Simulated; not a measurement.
**Sr2Nb2O7 (Cmc2_1): spin-orbit coupling beyond the local functionals**

Wanted: gaps of Sr2Nb2O7 (Cmc2_1) with and without spin-orbit coupling, with cost.

Program: an electronic-structure code. Level of theory: density functionals with and without spin-orbit coupling, plane waves, PAW. Results are calculated unless marked as measured.

## Step 1: The starting structure

The structure is orthorhombic, space group Cmc2_1 (No. 36). The conventional cell has a = 3.933 Å, b = 26.726 Å, c = 5.683 Å, α = 90.00°, β = 90.00°, γ = 90.00°. Sr has 12 O at 2.54 to 2.98 Å nearest. Sr has 7 O at 2.44 to 3.03 Å nearest. Nearest to Nb lie 6 O at 1.83 to 2.23 Å. Nb has 6 O at 1.84 to 2.19 Å nearest. O has 2 Nb at 1.95 to 2.07 Å and 2 Sr at 2.54 Å nearest. Nearest to O lie 1 Nb at 1.83 Å and 3 Sr at 2.51 to 2.65 Å. Farther neighbours and most contacts between anions are not listed.

Geometry: measured cell, ions relaxed with LDA. The runs that relaxed it are not among those shown. The default PAW set here is soft_2. Its files were made with PBE.

## Step 2: HSE06, 4×4×2 mesh

This step: DFT, HSE06, plane waves, PAW.

The input, input.yaml:

```yaml
crystal:
  lattice:
    - [1.9665, -13.363, 0.0]
    - [1.9665, 13.363, 0.0]
    - [0.0, 0.0, 5.683]
  atoms:
    - { symbol: Sr, position: [0.5521877735, 0.4478122265, 0.5350979701] }
    - { symbol: Sr, position: [0.4478122265, 0.5521877735, 0.0350979701] }
    - { symbol: Sr, position: [0.2884570159, 0.7115429841, 0.4875494494] }
    - { symbol: Sr, position: [0.7115429841, 0.2884570159, 0.9875494494] }
    - { symbol: Nb, position: [0.1606484813, 0.8393515187, 0.5150898079] }
    - { symbol: Nb, position: [0.8393515187, 0.1606484813, 0.0150898079] }
    - { symbol: Nb, position: [0.9434264842, 0.0565735158, 0.5349215033] }
    - { symbol: Nb, position: [0.0565735158, 0.9434264842, 0.0349215033] }
    - { symbol: O, position: [0.0935471133, 0.9064528867, 0.3315407553] }
    - { symbol: O, position: [0.9064528867, 0.0935471133, 0.8315407553] }
    - { symbol: O, position: [0.2020724294, 0.7979275706, 0.2582045411] }
    - { symbol: O, position: [0.7979275706, 0.2020724294, 0.7582045411] }
    - { symbol: O, position: [0.5473132226, 0.4526867774, 0.0581390819] }
    - { symbol: O, position: [0.4526867774, 0.5473132226, 0.5581390819] }
    - { symbol: O, position: [0.9940311537, 0.0059688463, 0.2826369759] }
    - { symbol: O, position: [0.0059688463, 0.9940311537, 0.7826369759] }
    - { symbol: O, position: [0.8925161746, 0.1074838254, 0.3171551388] }
    - { symbol: O, position: [0.1074838254, 0.8925161746, 0.8171551388] }
    - { symbol: O, position: [0.3501854685, 0.6498145315, 0.0412420124] }
    - { symbol: O, position: [0.6498145315, 0.3501854685, 0.5412420124] }
    - { symbol: O, position: [0.7875113644, 0.2124886356, 0.234822764] }
    - { symbol: O, position: [0.2124886356, 0.7875113644, 0.734822764] }
kpoints:
  mp_grid: { grid: [4, 4, 2] }
  band_path:
    path:
      - [0.0, 0.0, 0.0]
      - [-0.5, 0.5, 0.0]
      - [-0.25541402, 0.74458598, 0.0]
      - [0.25541402, 0.25541402, 0.0]
      - [0.0, 0.0, 0.5]
      - [0.25541402, 0.25541402, 0.5]
      - [-0.25541402, 0.74458598, 0.5]
      - [-0.5, 0.5, 0.5]
      - [0.0, 0.5, 0.0]
    npoints: 1
hamiltonian:
  xc: hse06
scf:
  occupations: { method: fixed }
  n_extra_bands: 11
output:
  eigenvalues: true
```

On the command line:

```
$ dft run input.yaml --threads 24 --pin off --max-ram 82944MiB --backend cuda --events-out ev --progress --plain --runs-dir out --devices 1 --max-vram 78GiB
```

Numbers of over 12 decimals in the logs are rounded to 6 here.

What it wrote:

```text
basis.fft_grid_basis auto: the FFT boxes are laid along the combinations [[1, 1, 0], [0, 1, 0], [0, 0, 1]] of the cell's own vectors, 3.933, 13.507 and 5.683 Å long. The dense box has 27×96×40 points. Along the cell's own vectors, as sized, it would have 96×96×40, 3.56 times as many. Of the 4 symmetry operations that the crystal satisfies within crystal.symmetry.tolerance (time reversal apart; of a slab, those that k [...]
scf.n_extra_bands = 11 over 88 filled bands (N_el = 176.0): the run solves 99 bands
GPUs: using 1 of 1 available (devices: 1).
Engine: dft, aarch64-unknown-linux-gnu
Pseudopotentials: kind: paw
Pseudopotential: Sr, paw, valence charge 10, recommended cutoff 420 eV (normal), Sr.paw
Pseudopotential: Nb, paw, valence charge 13, recommended cutoff 420 eV (normal), Nb.paw
Pseudopotential: O, paw, valence charge 6, recommended cutoff 420 eV (normal), O.paw
Functional definition: HSE06
  parameter a = 0.25
  parameter omega = 0.11/bohr
  exchange = pbe_x - a*pbe_x_sr(omega) + a*exact_x_sr(omega)
  correlation = pbe_c
davidson cushion auto → on  (no smearing: the cushion is to keep the highest requested band from converging to the state above it; pin scf.eigensolver.cushion to override)
[...]
Crystal: 22 atoms, lattice volume = 298.680 Å³
Basis set: ecut = 420 eV, 5889 PW (Γ), FFT grids on a1+a2, a2, a3
Bands: 99, of which v1, the nominal top of the filled ones, is band 88 counted from 1 (87 counted from 0)
Symmetry: 4 space group operations
Space group: Cmc21 (ITA 36), of the structure as read, at distance tolerance 6.7e-5 Å
k-points: 14 of 32
Non-local potential: Sr, projectors of the file, l = 0: 3, l = 1: 2, l = 2: 2
Non-local potential: Nb, projectors of the file, l = 0: 3, l = 1: 2, l = 2: 2, l = 3: 1
Non-local potential: O, projectors of the file, l = 0: 2, l = 1: 2, l = 2: 1
PAW form: soft (Blöchl's): semilocal exchange-correlation on the pseudo side does not see the compensation charge
PAW frozen core: Sr, regenerated for the run's functional, and the local potential with it (the file was generated under x = pbe(κ = 0.804, μ = 0.219515), c = pbe(β = 0.066725))
PAW frozen core: Nb, regenerated for the run's functional, and the local potential with it (the file was generated under x = pbe(κ = 0.804, μ = 0.219515), c = pbe(β = 0.066725))
PAW frozen core: O, regenerated for the run's functional, and the local potential with it (the file was generated under x = pbe(κ = 0.804, μ = 0.219515), c = pbe(β = 0.066725))
PAW one-centre angular grid: Sr, 110 points (default); XC on 64 Gauss nodes
PAW one-centre angular grid: Nb, 590 points (default); XC on 64 Gauss nodes
PAW one-centre angular grid: O, 110 points (default); XC on 96 Gauss nodes
[...]
preconditioner: auto → none  [insulator: Δε(μ)=2.714 eV  Ē_g=11.519 eV  n_scr=78 (ndim 8)  ℏωp=25.1 eV  f_vac=0.063]
SCF iter   2: F=—  HF=-40359.859543 eV  |F-HF|=—  |Δ(HF+E_count)|=   2.73e-2  Δρ=4.68e-3  dr2=1.87e-1  ethr=4.50e-5  ⟨swp⟩=5.7  Hψ=4370  notcnv=0
[...]
SCF iter   4: F=-40359.827557 eV  HF=-40359.827560 eV  |F-HF|=3.42e-6  |Δ(HF+E_count)|=   6.50e-4  Δρ=5.57e-4  dr2=5.95e-4  ethr=3.66e-6  ⟨swp⟩=3.0  Hψ=3488  notcnv=0
[...]
hybrid outer 1: dexx = +1.057e-1 eV, tail = 1.93e-4 eV
[...]
SCF 3 converged in 5 iterations: F = -40376.080699 eV  dr2 = 6.21e-8
hybrid outer 2: dexx = +4.753e-6 eV, tail = 1.74e-7 eV, Δε = 2.94e-3 eV (about 9.72e-5 eV left of the loop's levels)
[...]
Frozen-core exchange: fock
Harris-Foulkes:  -40376.080699 eV  (|F-HF|=4.25e-8)
Internal energy: -40376.080699 eV  (E = F + TS)
E sigma→0 (E₀):  -40376.080699 eV
Fermi energy:    7.429150 eV
--- Per-component energies (eV) ---
  E_band       = -1259.271303
  E_kinetic    = 5044.491719
  E_local      = -12155.700491  (includes V_loc(G=0)·N_el)
  E_nonlocal   = 1910.178982
  E_hartree    = 4100.656787
  E_xc         = -1955.829637
  E_vxc        = -2256.023923  (∫ρ·V_xc dr)
  E_exx        = -512.557595  (= α·E_x^exact, valence–valence)
  E_paw        = -25268.785847  (= ΣΔE_a)
  E_vpaw       = -978.447881  (= ΣTr[D̂ρ^β])
  E_aug_tail   = 0.034011  (compensation charges beyond the density's cutoff)
  E_ewald      = -11535.037041
  E_core_change = -3.531586  (= ΣΔE_core)
  E_smearing   = -0.000000  (= −TS)
  E_closure    = -0.000000  (closes the sum)
  Σ components = -40376.080699   (vs F -40376.080699, Δ=0.00e0)
--- Band table (eV; the first three rows and the last of 14) ---
  k-point 0: bands = ["-50.3805", "-50.3792", "-50.0775", "-50.0775", "-26.6896", "-26.6697", "-26.2964", "-26.2465", "-25.3038", "-25.2815", "-25.1968", "-25.1677", "-25.1114", "-25.1063", "-24.9955", "-24.9927", "-24.9542", "-24.9476", "-24.7642", "-24.7641", "-11.5715", "-11.4932", "-11.1927", "-11.1247", "-10.8088", "-10.8004", "-10.5489", "-10.4633", "-10.4545", "-10.2790", "-10.0608", "-9.9222", "-9.8856", "-9. [...]
  k-point 1: bands = ["-50.3799", "-50.3799", "-50.0775", "-50.0775", "-26.6884", "-26.6884", "-26.2739", "-26.2739", "-25.2855", "-25.2855", "-25.1782", "-25.1782", "-25.1088", "-25.1088", "-24.9928", "-24.9928", "-24.9485", "-24.9485", "-24.7640", "-24.7640", "-11.6680", "-11.6680", "-11.1825", "-11.1825", "-10.8047", "-10.8047", "-10.5181", "-10.5181", "-10.3593", "-10.3593", "-9.9082", "-9.9082", "-9.7605", "-9.7 [...]
  k-point 2: bands = ["-50.3788", "-50.3775", "-50.0758", "-50.0758", "-26.6803", "-26.6578", "-26.2749", "-26.2394", "-25.2989", "-25.2774", "-25.2066", "-25.2064", "-25.1915", "-25.1634", "-24.9914", "-24.9896", "-24.9500", "-24.9457", "-24.8591", "-24.8589", "-11.3678", "-11.1096", "-10.9030", "-10.8224", "-10.6441", "-10.5265", "-10.4573", "-10.3623", "-10.3214", "-10.3126", "-10.1819", "-9.8941", "-9.8200", "-9. [...]
  k-point 13: bands = ["-50.3799", "-50.3799", "-50.0775", "-50.0775", "-26.6884", "-26.6884", "-26.2739", "-26.2739", "-25.2856", "-25.2856", "-25.1781", "-25.1781", "-25.1088", "-25.1088", "-24.9931", "-24.9931", "-24.9483", "-24.9483", "-24.7640", "-24.7640", "-11.6659", "-11.6659", "-11.1846", "-11.1846", "-10.8133", "-10.8133", "-10.5643", "-10.5643", "-10.2005", "-10.2005", "-10.0692", "-10.0692", "-9.7037", "- [...]
```

The job ended after 26 s (1 × NVIDIA GB200 (shared by 2 runs) with 24 threads of Arm Neoverse V2, shared host; peak memory 2.8 GiB; 4.7 min of CPU time).

In the SCF lines HF is the Harris–Foulkes energy and dr2 the Hartree energy of the density residual, in eV; the loop may stop once dr2 is under the threshold and the program's other checks hold. Hψ counts applications of the Hamiltonian.

This step gave:

```yaml
gap: 4.113 eV
valence_top_at: k = (0.000, 0.500, 0.000)
conduction_bottom_at: Γ
least_direct_gap: 4.216 eV
exact_exchange_fraction: 0.25
```

The gap is indirect, with the least direct gap 0.10 eV higher.

## Step 3: HSE06+SOC, 4×4×2 mesh

The many-body steps leave out spin-orbit coupling, so its effect is taken from a two-component run, with twice the bands.

This step: DFT, HSE06 with spin-orbit coupling, plane waves, PAW.

input.yaml: that of step 2 with these lines changed.

```diff
@@ -46,3 +46,6 @@
   occupations: { method: fixed }
-  n_extra_bands: 11
+  n_extra_bands: 22
+magnetization:
+  noncollinear: true
+  spin_orbit: true
 output:
```

What it wrote:

```text
[...]
GPUs: using 1 of 1 available (devices: 1).
[...]
non-collinear run that drives no moment, with spin-orbit: no starting moment large enough to seed its density (crystal.atoms[].spin), no starting occupations that ask for one, no magnetisation constraint and no magnetic field, so the semilocal B_xc is pinned to zero
[...]
Crystal: 22 atoms, lattice volume = 298.680 Å³
Basis set: ecut = 420 eV, 5889 PW (Γ), FFT grids on a1+a2, a2, a3
Bands: 198, of which v1, the nominal top of the filled ones, is band 176 counted from 1 (175 counted from 0)
Symmetry: 4 space group operations + 4 with time reversal
[...]
k-points: 14 of 32
Projection manifold: j_resolved (fully-relativistic pseudo-atomic orbitals)
[...]
hybrid outer 1: dexx = +1.066e-1 eV, tail = 1.52e-4 eV
[...]
SCF 3 converged in 5 iterations: F = -40368.719528 eV  dr2 = 1.73e-8
[...]
```

It took 72 s on 1 × NVIDIA GB200 (shared by 2 runs) with 24 threads; peak memory 7.1 GiB; 13 min of CPU time.

Numbers from this step:

| Item | Value |
| --- | --- |
| gap | 4.111 eV |
| valence top at | k = (0.000, 0.500, 0.000) |
| conduction bottom at | Γ |
| least direct gap | 4.214 eV |
| exact-exchange fraction | 0.25 |

The gap is that of HSE06.

## Step 4: Together

Times are wall times on 1 × NVIDIA GB200 (shared by 2 runs) with 24 threads of Arm Neoverse V2, shared host, good to a factor of about two.

| level | gap (eV) | with coupling (eV) | change (eV) | time | with coupling |
| --- | --- | --- | --- | --- | --- |
| HSE06 | 4.11 | 4.11 | −0.002 | 26 s | 72 s |

## Step 5: Outcome

```json
{
 "HSE06": "4.11 eV",
 "HSE06+SOC": "4.11 eV"
}
```

Spin-orbit coupling changes the gap by −0.002 eV and the least direct gap by −0.002 eV.

[Paths, hosts, dates, memory and timing lines, banners, echoed tables and standing remarks are left out of the program output.]

[Logs are printed without paths, hosts, clocks, repeated set-up lines and the standing remarks that a program may print on its own settings, such as how far it seeks lower states.]

[Runs of the session that timed out or met a known fault of the program may be left out.]

[Cells called generated may have been cut or substituted from an entry of the Crystallography Open Database or the Materials Project.]

[Hosts, paths, dates, database ids (printed as entryN), source tags and the programs' standing remarks are cut or masked in the printed files.]
